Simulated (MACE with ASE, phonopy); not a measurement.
# Grüneisen parameter of the transverse optical mode of GaP, and two laws for its frequency in the expanded crystal

## Problem

In zincblende GaP the gallium and phosphorus sublattices beat against each other in a zone-centre optical mode. Raman spectroscopy sees this mode, and its shift serves as a gauge of pressure. To use it, one needs the rate at which the frequency changes with volume, and a law that holds beyond the volumes already studied.

The frequency $\omega$ has been computed at five volumes between 0.97 and 1.03 $V_0$, where $V_0$ is the volume of zero static pressure. The calculation is harmonic, for a static lattice, and takes its forces from a machine-learned interatomic potential. The macroscopic electric field is left out, so the mode is the transverse one. A sixth volume, $v^*=1.05$ in units of $V_0$, is withheld as a test.

| quantity | symbol | value | unit | origin |
| --- | --- | --- | --- | --- |
| withheld volume over V₀ | $v^*$ | 1.05 | – | setting of the series |
| frequency at V₀ | $\omega_0$ | 330.67 | cm⁻¹ | computed [1] |
| frequency at 0.97 V₀ (first fitted row) | $\omega_a$ | 341.36 | cm⁻¹ | computed [1] |
| frequency at 1.03 V₀ (last fitted row) | $\omega_b$ | 319.00 | cm⁻¹ | computed [1] |

[1] Computed: phonopy 4.10.0, machine-learned interatomic potential MACE-MPA-0 medium (trained on PBE and PBE+U energies and forces), no electrons.

(a) Derive a power law and a soft-mode law for $\omega(V)$, and show how they differ in curvature.

(b) Find the Grüneisen parameter from the five volumes, and from it the pressure coefficient of the mode.

(c) Predict the frequency at the withheld volume from each law.

(d) Decide which law predicts it better, and whether the lead belongs to the law itself.

## Two laws for a stretched bond

The mode Grüneisen parameter is

$$\gamma=-\frac{d\ln\omega}{d\ln V}.$$

The first approximation takes $\gamma$ as constant. Integration from $V_0$ then gives

$$\ln\frac{\omega}{\omega_0}=-\gamma\ln\frac{V}{V_0},\qquad \omega=\omega_0\left(\frac{V}{V_0}\right)^{-\gamma}.$$

With $X=100\ln(V/V_0)$ and $Y=100\ln(\omega/\omega_0)$ this is a straight line of slope $-\gamma$.

The rival law starts from $\omega^2=k/\mu$, a force constant over a mass. Let $v=V/V_0$, and let $k$ be a short-range term that falls linearly with volume, less a long-range term $k_l$ taken as fixed:

$$k=k_s[1-\alpha(v-1)]-k_l.$$

At $V_0$ the definition of $\gamma$ gives $2\gamma_0=\alpha k_s/(k_s-k_l)$, and therefore

$$\omega^2=\omega_0^2[1-2\gamma_0(v-1)].$$

This is Cochran's form, which vanishes at $v=1+1/(2\gamma_0)$.

To compare the laws, put $x=\ln v$, so that $v-1\approx x+x^2/2$. To second order the soft-mode law becomes

$$\ln\frac{\omega}{\omega_0}=\tfrac12\ln[1-2\gamma_0(v-1)]\approx-\gamma_0x-\tfrac12\gamma_0(1+2\gamma_0)x^2.$$

Hence $d\gamma/d\ln V=\gamma_0(1+2\gamma_0)$ at $V_0$, against zero for the power law. The soft-mode frequency falls ever faster as the crystal expands.

## The Grüneisen parameter

Least squares minimises $\sum(Y_i-a-bX_i)^2$. Setting the derivative with respect to $a$ to zero gives $a=\bar Y-b\bar X$. With $u=X-\bar X$ and $w=Y-\bar Y$, the derivative with respect to $b$ then gives $b=\sum uw/\sum u^2=S_{xy}/S_{xx}$.

Fitted rows; u = X less its mean, w = Y less its mean; the sums of the last two columns are S_xx and S_xy (computed: phonopy 4.10.0, machine-learned interatomic potential MACE-MPA-0 medium (trained on PBE and PBE+U energies and forces), no electrons):

| V/V₀ | ω (cm⁻¹) | P (GPa) | X | Y | u | w | u² | u·w |
| --- | --- | --- | --- | --- | --- | --- | --- | --- |
| 0.97 | 341.36 | 2.54 | −3.046 | 3.182 | −3.0236 | 3.3050 | 9.142 | −9.993 |
| 0.985 | 335.98 | 1.24 | −1.511 | 1.593 | −1.4886 | 1.7160 | 2.216 | −2.554 |
| 1 | 330.67 | 0.00 | 0.000 | 0.000 | 0.0224 | 0.1230 | 0.001 | 0.003 |
| 1.015 | 324.78 | −1.16 | 1.489 | −1.797 | 1.5114 | −1.6740 | 2.284 | −2.530 |
| 1.03 | 319.00 | −2.24 | 2.956 | −3.593 | 2.9784 | −3.4700 | 8.871 | −10.335 |
| sum |  |  | −0.112 | −0.615 |  |  | 22.514 | −25.409 |
| mean |  |  | −0.0224 | −0.1230 |  |  |  |  |

$$b=\frac{-25.409}{22.514}=-1.129,\qquad \gamma=-b=1.13$$

$$a=-0.1230-(-1.129)(-0.0224)=-0.1483$$

Residuals of the line, Y less (intercept + slope × X) (arithmetic):

| X | Y | line | residual |
| --- | --- | --- | --- |
| −3.046 | 3.182 | 3.2906 | −0.1086 |
| −1.511 | 1.593 | 1.5576 | 0.0354 |
| 0.000 | 0.000 | −0.1483 | 0.1483 |
| 1.489 | −1.797 | −1.8294 | 0.0324 |
| 2.956 | −3.593 | −3.4856 | −0.1074 |

The scatter $s$ follows by squaring the five residuals, adding them, dividing by $n-2=3$ and taking the root, which gives $s=0.13$, in per cent of $\omega$.

## Pressure coefficient

With $B_0=-dP/d\ln V$, the chain rule gives $d\omega/dP=\gamma\omega_0/B_0$. The pressures at 0.985 and 1.015 $V_0$ yield

$$B_0=-\frac{-1.16-1.24}{\ln(1.015/0.985)}=80.0\ \text{GPa},$$

$$\frac{d\omega}{dP}=\frac{1.13\times330.67}{80.0}=4.67\ \text{cm}^{-1}/\text{GPa}.$$

Potentials of this kind tend to be too soft. If all force constants were low by a common factor, $\omega_0$ would fall as its square root and $B_0$ in proportion to it, so the computed coefficient would be too high by about half the fractional softening.

## Extrapolation to the withheld volume

For the power law,

$$X^*=100\ln1.05=4.879,$$

$$\omega^*_{\rm pow}=330.67\exp\left(\frac{-0.1483-1.129\times4.879}{100}\right)=312.48\ \text{cm}^{-1}.$$

Its standard error treats the deviations as independent and of equal size. The predicted value is $\bar Y+b(X^*-\bar X)$. The variance of $\bar Y$ is $s^2/n$. Since $b=\sum u_iY_i/S_{xx}$, the variance of $b$ is $s^2/S_{xx}$, and because $\sum u_i=0$ the two are uncorrelated. Adding $s^2$ for the new row gives

$$\sigma_{\rm pred}=s\sqrt{1+\frac1n+\frac{(X^*-\bar X)^2}{S_{xx}}}$$

$$\sigma_{\rm pred}=0.13\sqrt{1+\frac15+\frac{4.901^2}{22.514}}=0.20\ \text{per cent}.$$

The soft-mode law is drawn as a straight line of $\omega^2$ through the first and last fitted rows:

$$c=\frac{319.00^2-341.36^2}{1.03-0.97}=-2.461\times10^{5}\ \text{cm}^{-2},$$

$$\omega^*_{\rm soft}=\sqrt{319.00^2-2.461\times10^{5}\times(1.05-1.03)}=311.19\ \text{cm}^{-1}.$$

The line reaches zero at

$$v_c=1.03+\frac{319.00^2}{2.461\times10^{5}}=1.44.$$

This far extrapolation only measures how fast the force constant falls. Over a few per cent of volume, the law serves GaP as a linear expansion of a bond's force constant, and does not announce an instability.

| step | symbol | value | unit |
| --- | --- | --- | --- |
| slope, −γ | $-\gamma$ | −1.129 | – |
| intercept | $a$ | −0.1483 | – |
| scatter about the line | $s$ | 0.13 | – |
| Grüneisen parameter of the power law | $\gamma$ | 1.13 | – |
| X at the withheld volume | $X^*$ | 4.879 | – |
| predicted frequency, power law | $\omega^*_{\rm pow}$ | 312.48 | cm⁻¹ |
| standard error of Y at the withheld row, which is the error of ω in per cent | $\sigma_{\rm pred}$ | 0.20 | – |
| slope of ω² in V/V₀ between the first and last fitted rows | $c$ | −2.461×10⁵ | cm⁻² |
| predicted frequency, soft-mode law | $\omega^*_{\rm soft}$ | 311.19 | cm⁻¹ |
| volume over V₀ at which that law would reach zero | $v_c$ | 1.44 | – |
| bulk modulus from the pressures at 0.985 and 1.015 V₀ | $B_0$ | 80.0 | GPa |
| pressure coefficient at V₀ | $d\omega/dP$ | 4.67 | cm⁻¹/GPa |

## Which law carries further

| quantity | model | reference value | unit | model less reference |
| --- | --- | --- | --- | --- |
| frequency at 1.05 V₀, power law | 312.48 | 311.64 (a) | cm⁻¹ | +0.84 (+0.3 %) |
| the same, soft-mode law | 311.19 | 311.64 (a) | cm⁻¹ | −0.45 (−0.1 %) |

(a) Full calculation of the withheld volume, by phonopy 4.10.0, machine-learned interatomic potential MACE-MPA-0 medium (trained on PBE and PBE+U energies and forces), no electrons.

The reference is a full calculation at the withheld volume with the same potential, so the test judges the two laws and not the potential. As drawn here, the soft-mode law predicts better: it is 0.45 cm⁻¹ too low, while the power law is 0.84 cm⁻¹ too high. The latter miss is between one and two standard errors, a guide only, since the scatter of computed rows is not random error.

The size of that lead depends on how the curves are anchored. The soft-mode line passes through both end rows, whereas the fitted power law runs above both by almost the same 0.11 per cent, as the residuals show. Lowering it by that amount takes it through the end rows too, with its slope unchanged. The prediction then drops by about 0.3 cm⁻¹, and the miss shrinks to about 0.5 cm⁻¹. With both laws held to the end rows, the computed frequency thus lies about midway between them: the power law falls too slowly beyond 1.03 $V_0$, and the soft-mode law too fast. Other ways of treating the laws alike leave the soft-mode law clearly ahead. If its line of $\omega^2$ is fitted to all five rows by least squares, as the power law was, its miss becomes slightly smaller than 0.45 cm⁻¹, while that of the power law stays at 0.84 cm⁻¹. If both laws start from $\omega_0$ with $\gamma=1.13$, as in their derivation, the power law misses by more than it does as fitted, and the soft-mode law by less than it does as drawn.

The fitted rows are also slightly uneven. Over successive equal volume steps the frequency drops by about 5.4, 5.3, 5.9 and 5.8 cm⁻¹, while either law would change the drop by no more than about 0.2 cm⁻¹ from one step to the next. Lowering the frequency at $V_0$ alone by about 0.2 cm⁻¹ would smooth the sequence. The residuals, negative at the ends and largest in the middle, therefore reflect both a $\gamma$ that grows with volume and this unevenness. Even with the sequence smoothed in this way, the drops grow from about 5.4 to 5.8 cm⁻¹ as the crystal expands. The soft-mode law makes them grow, whereas a constant $\gamma$ makes them shrink, so the fitted rows favour the soft-mode law too. The growth is not steady, however: between 1.03 $V_0$ and the withheld volume the frequency falls a little more slowly per unit of volume than over the two steps before. The soft-mode law is therefore the better choice here, and its lead belongs in part to the law itself, through the sign of its curvature. The size of the lead remains uncertain, because it changes with the anchoring and rests on a single withheld volume and on slightly uneven rows. For GaP up to 1.05 $V_0$, either law, as drawn here through the fitted rows, holds the computed frequency to about 0.3 per cent or better.

Wall times in the study that this comes from, which may hold more runs than are used here (MACE with ASE, MACE-MPA-0, GaP), all on 2 threads of Arm Neoverse V2, shared host:

| run | atoms | supercell | runs | wall time |
| --- | --- | --- | --- | --- |
| relax cell and atoms | 2 | – | 1 | 6.2 s |
| phonons by finite displacements | 2 in the unit cell | 3×3×3 | 6 | 11 to 12 s each |
| relax at fixed volume | 2 | – | 5 | 5.4 to 5.7 s each |

[Starting structures of one or more of these runs were taken from the Crystallography Open Database.]
